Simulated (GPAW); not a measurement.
# Cost against accuracy in the optics of AlP

Aim: to see which settings the spectrum of AlP depends on, and what each costs. The cell comes from an older database entry, whose edges can differ from later determinations, mostly by under a per cent.

Method: DFT, PBE, plane-wave PAW (GPAW data sets), scalar-relativistic, RPA, optical limit, in GPAW 26.7.0.

The database entry behind the starting cell differs from later determinations by our own check (0.1 to 0.3 % short, probably kX units), so it need not match the best structure at ambient conditions.

**1. The structure**

It takes space group F-43m (No. 216, cubic). Conventional cell: a = 5.451 Å, b = 5.451 Å, c = 5.451 Å, α = 90.00°, β = 90.00°, γ = 90.00°. Nearest to P lie 4 Al at 2.36 Å. Al has 4 P at 2.36 Å nearest. Farther neighbours are not listed.

Structure file:

```
P Al
1.0
     0.00000    2.72550    2.72550
     2.72550    0.00000    2.72550
     2.72550    2.72550    0.00000
P Al
1 1
Direct
  0.75000 0.75000 0.75000
  0.00000 0.00000 0.00000
```

**2. Bands for the response**

At the fixed density, many empty bands are solved on the mesh of the response, since the spectrum sums over them.

This step: DFT, PBE, plane-wave PAW (GPAW data sets), scalar-relativistic, bands at fixed density (GPAW 26.7.0).

nscf.py reads:

```python
from ase.dft.bandgap import bandgap
from gpaw import GPAW, FermiDirac

calc = GPAW('gs.gpw').fixed_density(kpts={'size': (13, 13, 13), 'gamma': True}, nbands=34, convergence={'bands': 28},
                                    occupations=FermiDirac(0.001), txt='nscf.txt')
print('gap (eV)', bandgap(calc, output=None)[0])
print('direct gap (eV)', bandgap(calc, direct=True, output=None)[0])
print('top band over the Fermi level (eV)', min(calc.get_eigenvalues(kpt=k)[27] for k in range(len(calc.get_ibz_k_points()))) - calc.get_fermi_level())
calc.write('full.gpw', mode='all')
```

Command:

```console
$ OMP_NUM_THREADS=1 python nscf.py
```

Numbers of over 12 decimals in the logs are rounded to 6 here.

The program printed:

```text
Diagonalizing LCAO Hamiltonian
Converting LCAO to pw mode
convergence criteria:
- Maximum integral of absolute [eigenst]ate change: 4e-08 eV^2 / valence electron
maximum number of iterations: 150

SCF iterations
|iter     |      energy | eigst |  dens |
|iter:   1||             | +3.66 |       |
|iter:   2||             | +1.95 |       |
|iter:   3||             | -0.01 |       |
[...]
|iter:   8||             | -6.26 |       |
|iter:   9||             | -7.03 |       |
|iter:  10||             | -7.62c|       |
SCF steps: 10
  __  _  _
 | _ |_)|_||  |
 |__||  | ||/\| - 26.7.0

Versions:
  Python: 3.12.14
  ASE:    3.29.0
  Numpy:  2.5.5
  Scipy:  1.18.1
  Libxc:  7.0.0

Input parameters:
  mode=PW(ecut=550.0),
  convergence={'bands': 28},
  gpts=array([21, 21, 21]),
  kpts=MonkhorstPack(size=(13, 13, 13), gamma=True),
  maxiter=150,
  nbands=34,
  occupations=Occupations(name='fermi-dirac', width=0.001, fixmagmom=False),
  parallel={},
  xc=XC(name='PBE')

--- standard output ---
gap (eV) 1.605242
direct gap (eV) 3.343339
top band over the Fermi level (eV) 29.688657
```

Elapsed: 68 s, on 1 thread of Arm Neoverse V1, shared host; peak memory 0.21 GiB.

This step gave:

* gap on the k-mesh: 1.605 eV
* direct gap on the mesh: 3.343 eV

**3. Dielectric function, RPA**

Local fields let the induced charge screen the field inside the cell, which as a rule lowers ε, most along directions where the density is uneven.

This step: DFT, PBE, plane-wave PAW (GPAW data sets), scalar-relativistic, RPA, optical limit (GPAW 26.7.0).

df.py reads:

```python
from gpaw.response.df import DielectricFunction

df = DielectricFunction('full.gpw', frequencies={'type': 'nonlinear', 'domega0': 0.03, 'omega2': 8},
                        ecut=70,
                        eta=0.12,
                        nbands=28,
                        txt='df.txt')
for direction in ['x']:
    df.get_dielectric_function(xc='RPA', direction=direction, filename=f'df_{direction}.csv')
```

Command:

```console
$ OMP_NUM_THREADS=1 python df.py
```

The program printed:

```text
Using integrator: PointIntegrator
NonLinearFrequencyDescriptor(from 0.000 to 47.973 eV, 460 points)
Nonperiodic BCs:  [False False False]
Using integrator: PointIntegrator
NonLinearFrequencyDescriptor(from 0.000 to 47.973 eV, 460 points)
Nonperiodic BCs:  [False False False]

Calculating chi0 body with:
    Ground state adapter containing:
    Number of spins: 1
    Number of kpoints: 2197
    Number of irreducible kpoints: 84
    Number of completely occupied states: 4
    Number of partially occupied states: 4

    Linear response parametrization:
    q_c: [0.0, 0.0, 0.0]
[...]
Calculating chi0 optical extensions with:
    Ground state adapter containing:
    Number of spins: 1
    Number of kpoints: 2197
    Number of irreducible kpoints: 84
    Number of completely occupied states: 4
    Number of partially occupied states: 4

    Linear response parametrization:
    Number of frequency points: 460
    Planewave cutoff: 70.0
    Number of bands: 28
    Number of planewaves: 59
    Broadening (eta): 0.12
Integrating chi0 head and wings.

Symmetries of q_c:
    Direct symmetries (Uq -> q): 24
    Indirect symmetries (TUq -> q): 24
In total 48 allowed symmetries.

84 groups of equivalent kpoints. 96.176604% reduction.

Integral kind: spectral function wings
```

Elapsed: 7.7 s, on 1 thread; peak memory 0.27 GiB.

Read-outs, printed or worked out from the files:

```
electronic dielectric constant ε∞, mean over x, y and z (by symmetry where fewer were run) : 7.463
main peak of Im epsilon, first axis                                                        : 4.628 eV
```

Values under the direct gap are tails of Lorentzian lines. Table of Im ε, E ∥ x by photon energy; read off at these points:

```csv
photon energy (eV),"Im ε, E ∥ x"
0.00,0
0.50,0.0317
1.00,0.0681
1.50,0.116
2.00,0.190
2.50,0.326
3.00,0.668
3.50,2.77
4.00,12.2
4.50,21.2
4.61,23.5
5.00,15.1
5.50,12.1
6.00,7.74
6.50,6.90
7.00,5.07
7.50,4.52
8.00,2.85
8.50,3.06
9.00,2.56
9.50,1.96
10.00,1.69
10.50,1.37
11.00,1.45
11.50,0.771
12.00,0.821
12.50,0.603
13.00,0.687
13.50,0.429
```

The Im ε, E ∥ x has its highest peak at 4.61 eV. 

**4. Scissors of 0.25 eV**

The gap is opened by hand; the transitions move up and the static response falls.

Changes to df.py since step 3:

```diff
@@ -6,2 +6,3 @@
                         nbands=28,
+                        eshift=0.25,
                         txt='df.txt')
```

Command:

```console
$ OMP_NUM_THREADS=1 python df.py
```

The program printed:

```text
Using integrator: PointIntegrator
NonLinearFrequencyDescriptor(from 0.000 to 47.973 eV, 460 points)
Nonperiodic BCs:  [False False False]
Using integrator: PointIntegrator
NonLinearFrequencyDescriptor(from 0.000 to 47.973 eV, 460 points)
Nonperiodic BCs:  [False False False]

Calculating chi0 body with:
    Ground state adapter containing:
    Number of spins: 1
    Number of kpoints: 2197
    Number of irreducible kpoints: 84
    Number of completely occupied states: 4
    Number of partially occupied states: 4

    Linear response parametrization:
    q_c: [0.0, 0.0, 0.0]
[...]
Calculating chi0 optical extensions with:
    Ground state adapter containing:
    Number of spins: 1
    Number of kpoints: 2197
    Number of irreducible kpoints: 84
    Number of completely occupied states: 4
    Number of partially occupied states: 4

    Linear response parametrization:
    Number of frequency points: 460
    Planewave cutoff: 70.0
    Number of bands: 28
    Number of planewaves: 59
    Broadening (eta): 0.12
Integrating chi0 head and wings.

Symmetries of q_c:
    Direct symmetries (Uq -> q): 24
    Indirect symmetries (TUq -> q): 24
In total 48 allowed symmetries.

84 groups of equivalent kpoints. 96.176604% reduction.

Integral kind: spectral function wings
```

Wall time 7.7 s (1 thread); peak memory 0.27 GiB.

This step gave:

| Quantity | Value |
| --- | --- |
| electronic dielectric constant ε∞, mean over x, y and z (by symmetry where fewer were run) | 7.178 |
| main peak of Im epsilon, first axis | 4.879 eV |

The runs together. Im ε against photon energy; read off at these points:

```csv
photon energy (eV),base run,scissors of 0.25 eV
0.00,0,0
0.50,0.0317,0.0271
1.00,0.0681,0.0578
1.50,0.116,0.0971
2.00,0.190,0.154
2.50,0.326,0.251
3.00,0.668,0.454
3.50,2.77,1.20
4.00,12.2,6.64
4.50,21.2,15.8
4.61,23.5,18.1
4.89,16.9,23.5
5.00,15.1,20.5
5.50,12.1,12.1
6.00,7.74,10.5
6.50,6.90,7.78
7.00,5.07,6.40
7.50,4.52,4.70
8.00,2.85,3.44
8.50,3.06,2.62
9.00,2.56,2.51
9.50,1.96,2.51
10.00,1.69,1.63
10.50,1.37,1.62
11.00,1.45,1.25
11.50,0.771,1.06
12.00,0.821,0.758
12.50,0.603,0.786
13.00,0.687,0.722
13.50,0.429,0.568
```

ε∞ goes from 7.46 to 7.18 and the main peak goes from 4.63 to 4.88 eV, at about the same cost with the bands' step included (this step alone took 7.7 s, against 7.7 s).

**5. Scissors of 0.5 eV**

Changes to df.py since step 4:

```diff
@@ -6,3 +6,3 @@
                         nbands=28,
-                        eshift=0.25,
+                        eshift=0.5,
                         txt='df.txt')
```

Command:

```console
$ OMP_NUM_THREADS=1 python df.py
```

The program printed:

```text
Using integrator: PointIntegrator
NonLinearFrequencyDescriptor(from 0.000 to 47.973 eV, 460 points)
Nonperiodic BCs:  [False False False]
Using integrator: PointIntegrator
NonLinearFrequencyDescriptor(from 0.000 to 47.973 eV, 460 points)
Nonperiodic BCs:  [False False False]

Calculating chi0 body with:
    Ground state adapter containing:
    Number of spins: 1
    Number of kpoints: 2197
    Number of irreducible kpoints: 84
    Number of completely occupied states: 4
    Number of partially occupied states: 4

    Linear response parametrization:
    q_c: [0.0, 0.0, 0.0]
[...]
Calculating chi0 optical extensions with:
    Ground state adapter containing:
    Number of spins: 1
    Number of kpoints: 2197
    Number of irreducible kpoints: 84
    Number of completely occupied states: 4
    Number of partially occupied states: 4

    Linear response parametrization:
    Number of frequency points: 460
    Planewave cutoff: 70.0
    Number of bands: 28
    Number of planewaves: 59
    Broadening (eta): 0.12
Integrating chi0 head and wings.

Symmetries of q_c:
    Direct symmetries (Uq -> q): 24
    Indirect symmetries (TUq -> q): 24
In total 48 allowed symmetries.

84 groups of equivalent kpoints. 96.176604% reduction.

Integral kind: spectral function wings
```

It took 8 s on 1 thread; peak memory 0.27 GiB.

This step gave:

- electronic dielectric constant ε∞, mean over x, y and z (by symmetry where fewer were run): 6.919
- main peak of Im epsilon, first axis: 5.128 eV

The runs together. The Im ε by photon energy; read off at these points:

```csv
photon energy (eV),base run,scissors of 0.5 eV
0.00,0,0
0.50,0.0317,0.0234
1.00,0.0681,0.0495
1.50,0.116,0.0821
2.00,0.190,0.128
2.50,0.326,0.200
3.00,0.668,0.334
3.50,2.77,0.675
4.00,12.2,2.79
4.50,21.2,12.2
4.61,23.5,14.1
5.00,15.1,21.2
5.12,13.6,23.6
5.50,12.1,15.1
6.00,7.74,12.2
6.50,6.90,7.77
7.00,5.07,6.94
7.50,4.52,5.10
8.00,2.85,4.56
8.50,3.06,2.88
9.00,2.56,3.08
9.50,1.96,2.59
10.00,1.69,1.98
10.50,1.37,1.71
11.00,1.45,1.40
11.50,0.771,1.46
12.00,0.821,0.787
12.50,0.603,0.835
13.00,0.687,0.611
13.50,0.429,0.697
```

ε∞ goes from 7.46 to 6.92 and the main peak goes from 4.63 to 5.13 eV, at about the same cost with the bands' step included (this step alone took 8 s, against 7.7 s).

**6. Scissors of 0.75 eV**

A scissors shift moves all empty bands up rigidly, as a cheap stand-in for the quasiparticle correction.

Changes to df.py since step 5:

```diff
@@ -6,3 +6,3 @@
                         nbands=28,
-                        eshift=0.5,
+                        eshift=0.75,
                         txt='df.txt')
```

Command:

```console
$ OMP_NUM_THREADS=1 python df.py
```

The program printed:

```text
Using integrator: PointIntegrator
NonLinearFrequencyDescriptor(from 0.000 to 47.973 eV, 460 points)
Nonperiodic BCs:  [False False False]
Using integrator: PointIntegrator
NonLinearFrequencyDescriptor(from 0.000 to 47.973 eV, 460 points)
Nonperiodic BCs:  [False False False]

Calculating chi0 body with:
    Ground state adapter containing:
    Number of spins: 1
    Number of kpoints: 2197
    Number of irreducible kpoints: 84
    Number of completely occupied states: 4
    Number of partially occupied states: 4

    Linear response parametrization:
    q_c: [0.0, 0.0, 0.0]
[...]
Calculating chi0 optical extensions with:
    Ground state adapter containing:
    Number of spins: 1
    Number of kpoints: 2197
    Number of irreducible kpoints: 84
    Number of completely occupied states: 4
    Number of partially occupied states: 4

    Linear response parametrization:
    Number of frequency points: 460
    Planewave cutoff: 70.0
    Number of bands: 28
    Number of planewaves: 59
    Broadening (eta): 0.12
Integrating chi0 head and wings.

Symmetries of q_c:
    Direct symmetries (Uq -> q): 24
    Indirect symmetries (TUq -> q): 24
In total 48 allowed symmetries.

84 groups of equivalent kpoints. 96.176604% reduction.

Integral kind: spectral function wings
```

Run time: 7.6 s. Hardware: 1 thread; peak memory 0.27 GiB.

Read-outs, printed or worked out from the files:

```
electronic dielectric constant ε∞, mean over x, y and z (by symmetry where fewer were run) : 6.683
main peak of Im epsilon, first axis                                                        : 5.376 eV
```

The runs together. Table of Im ε by photon energy; read off at these points:

```csv
photon energy (eV),base run,scissors of 0.75 eV
0.00,0,0
0.50,0.0317,0.0203
1.00,0.0681,0.0428
1.50,0.116,0.0702
2.00,0.190,0.107
2.50,0.326,0.163
3.00,0.668,0.258
3.50,2.77,0.460
4.00,12.2,1.21
4.50,21.2,6.68
4.61,23.5,8.39
5.00,15.1,15.8
5.37,11.8,23.6
5.50,12.1,20.5
6.00,7.74,12.2
6.50,6.90,10.5
7.00,5.07,7.80
7.50,4.52,6.44
8.00,2.85,4.74
8.50,3.06,3.47
9.00,2.56,2.65
9.50,1.96,2.53
10.00,1.69,2.54
10.50,1.37,1.65
11.00,1.45,1.64
11.50,0.771,1.26
12.00,0.821,1.07
12.50,0.603,0.770
13.00,0.687,0.798
13.50,0.429,0.730
```

ε∞ goes from 7.46 to 6.68 and the main peak goes from 4.63 to 5.38 eV, at about the same cost with the bands' step included (this step alone took 7.6 s, against 7.7 s).

**7. Scissors of 1 eV**

Changes to df.py since step 6:

```diff
@@ -6,3 +6,3 @@
                         nbands=28,
-                        eshift=0.75,
+                        eshift=1,
                         txt='df.txt')
```

Command:

```console
$ OMP_NUM_THREADS=1 python df.py
```

The program printed:

```text
Using integrator: PointIntegrator
NonLinearFrequencyDescriptor(from 0.000 to 47.973 eV, 460 points)
Nonperiodic BCs:  [False False False]
Using integrator: PointIntegrator
NonLinearFrequencyDescriptor(from 0.000 to 47.973 eV, 460 points)
Nonperiodic BCs:  [False False False]

Calculating chi0 body with:
    Ground state adapter containing:
    Number of spins: 1
    Number of kpoints: 2197
    Number of irreducible kpoints: 84
    Number of completely occupied states: 4
    Number of partially occupied states: 4

    Linear response parametrization:
    q_c: [0.0, 0.0, 0.0]
[...]
Calculating chi0 optical extensions with:
    Ground state adapter containing:
    Number of spins: 1
    Number of kpoints: 2197
    Number of irreducible kpoints: 84
    Number of completely occupied states: 4
    Number of partially occupied states: 4

    Linear response parametrization:
    Number of frequency points: 460
    Planewave cutoff: 70.0
    Number of bands: 28
    Number of planewaves: 59
    Broadening (eta): 0.12
Integrating chi0 head and wings.

Symmetries of q_c:
    Direct symmetries (Uq -> q): 24
    Indirect symmetries (TUq -> q): 24
In total 48 allowed symmetries.

84 groups of equivalent kpoints. 96.176604% reduction.

Integral kind: spectral function wings
```

The job ended after 7.6 s (1 thread; peak memory 0.27 GiB).

Read-outs, printed or worked out from the files:

```
electronic dielectric constant ε∞, mean over x, y and z (by symmetry where fewer were run) : 6.465
main peak of Im epsilon, first axis                                                        : 5.626 eV
```

The runs together. Im ε against photon energy; read off at these points:

```csv
photon energy (eV),base run,scissors of 1 eV
0.00,0,0
0.50,0.0317,0.0178
1.00,0.0681,0.0373
1.50,0.116,0.0606
2.00,0.190,0.0912
2.50,0.326,0.135
3.00,0.668,0.206
3.50,2.77,0.340
4.00,12.2,0.682
4.50,21.2,2.80
4.61,23.5,4.69
5.00,15.1,12.2
5.50,12.1,21.3
5.61,12.4,23.6
6.00,7.74,15.2
6.50,6.90,12.2
7.00,5.07,7.81
7.50,4.52,6.97
8.00,2.85,5.16
8.50,3.06,4.60
9.00,2.56,2.91
9.50,1.96,3.10
10.00,1.69,2.61
10.50,1.37,2.00
11.00,1.45,1.73
11.50,0.771,1.41
12.00,0.821,1.49
12.50,0.603,0.796
13.00,0.687,0.847
13.50,0.429,0.626
```

ε∞ goes from 7.46 to 6.47 and the main peak goes from 4.63 to 5.63 eV, at about the same cost with the bands' step included (this step alone took 7.6 s, against 7.7 s).

**8. Scissors of 1.5 eV**

Changes to df.py since step 7:

```diff
@@ -6,3 +6,3 @@
                         nbands=28,
-                        eshift=1,
+                        eshift=1.5,
                         txt='df.txt')
```

Command:

```console
$ OMP_NUM_THREADS=1 python df.py
```

The program printed:

```text
Using integrator: PointIntegrator
NonLinearFrequencyDescriptor(from 0.000 to 47.973 eV, 460 points)
Nonperiodic BCs:  [False False False]
Using integrator: PointIntegrator
NonLinearFrequencyDescriptor(from 0.000 to 47.973 eV, 460 points)
Nonperiodic BCs:  [False False False]

Calculating chi0 body with:
    Ground state adapter containing:
    Number of spins: 1
    Number of kpoints: 2197
    Number of irreducible kpoints: 84
    Number of completely occupied states: 4
    Number of partially occupied states: 4

    Linear response parametrization:
    q_c: [0.0, 0.0, 0.0]
[...]
Calculating chi0 optical extensions with:
    Ground state adapter containing:
    Number of spins: 1
    Number of kpoints: 2197
    Number of irreducible kpoints: 84
    Number of completely occupied states: 4
    Number of partially occupied states: 4

    Linear response parametrization:
    Number of frequency points: 460
    Planewave cutoff: 70.0
    Number of bands: 28
    Number of planewaves: 59
    Broadening (eta): 0.12
Integrating chi0 head and wings.

Symmetries of q_c:
    Direct symmetries (Uq -> q): 24
    Indirect symmetries (TUq -> q): 24
In total 48 allowed symmetries.

84 groups of equivalent kpoints. 96.176604% reduction.

Integral kind: spectral function wings
```

The job ended after 7.7 s (1 thread; peak memory 0.27 GiB).

This step gave:

| Property | Result |
| --- | --- |
| electronic dielectric constant ε∞, mean over x, y and z (by symmetry where fewer were run) | 6.081 |
| main peak of Im epsilon, first axis | 6.128 eV |

The runs together. Table of Im ε by photon energy; read off at these points:

```csv
photon energy (eV),base run,scissors of 1.5 eV
0.00,0,0
0.50,0.0317,0.0139
1.00,0.0681,0.0289
1.50,0.116,0.0463
2.00,0.190,0.0681
2.50,0.326,0.0976
3.00,0.668,0.141
3.50,2.77,0.211
4.00,12.2,0.345
4.50,21.2,0.686
4.61,23.5,0.850
5.00,15.1,2.81
5.50,12.1,12.2
6.00,7.74,21.3
6.12,7.47,23.7
6.50,6.90,15.3
7.00,5.07,12.2
7.50,4.52,7.83
8.00,2.85,7.04
8.50,3.06,5.19
9.00,2.56,4.63
9.50,1.96,2.92
10.00,1.69,3.12
10.50,1.37,2.63
11.00,1.45,2.02
11.50,0.771,1.74
12.00,0.821,1.43
12.50,0.603,1.51
13.00,0.687,0.806
13.50,0.429,0.855
```

ε∞ goes from 7.46 to 6.08 and the main peak goes from 4.63 to 6.13 eV, at about the same cost with the bands' step included (this step alone took 7.7 s, against 7.7 s).

**9. Cost and result**

Times include the step that made the bands; memory is that of the last step alone.

Times are for 1 thread of Arm Neoverse V1, shared host. The runs compared:

```csv
no.,run,"electronic dielectric constant ε∞, mean over x, y and z (by symmetry where fewer were run)","main peak of Im epsilon, first axis (eV)",time,memory (GiB)
1,"dielectric function, RPA",7.463,4.628,75 s,0.27
2,scissors of 0.25 eV,7.178,4.879,75 s,0.27
3,scissors of 0.5 eV,6.919,5.128,76 s,0.27
4,scissors of 0.75 eV,6.683,5.376,75 s,0.27
5,scissors of 1 eV,6.465,5.626,75 s,0.27
6,scissors of 1.5 eV,6.081,6.128,75 s,0.27
```

**10. Results**

```json
{"electronic dielectric constant ε∞, mean over x, y and z (by symmetry where fewer were run) (RPA)": "7.46", "main peak of Im epsilon, first axis": "4.63 eV"}
```

What this shows: ε∞ moves most in “scissors of 1.5 eV” (-19 %), “scissors of 1 eV” (-13 %) and “scissors of 0.75 eV” (-10 %). On the mesh the gap is 1.61 eV and the least direct gap 3.34 eV, so on this mesh the band edges lie at different points. Across the runs of step 9 the electronic dielectric constant ε∞, mean over x, y and z (by symmetry where fewer were run) runs from 6.08 (scissors of 1.5 eV) to 7.46 (dielectric function, RPA). Excitons and phonon-assisted transitions are missing; PBE gaps are as a rule too small, which pulls the onset down and ε∞ up. The sum runs over mesh points, so small or evenly spaced maxima can still be ripples of the mesh.

[Machine, clock and banner lines and Python warnings are left out of the logs.]

[Logs are printed without paths, hosts, clocks, repeated set-up lines and the standing remarks that a program may print on its own settings, such as how far it seeks lower states.]

[Hosts, paths, dates, database ids (printed as entryN), source tags and the programs' standing remarks are cut or masked in the printed files.]
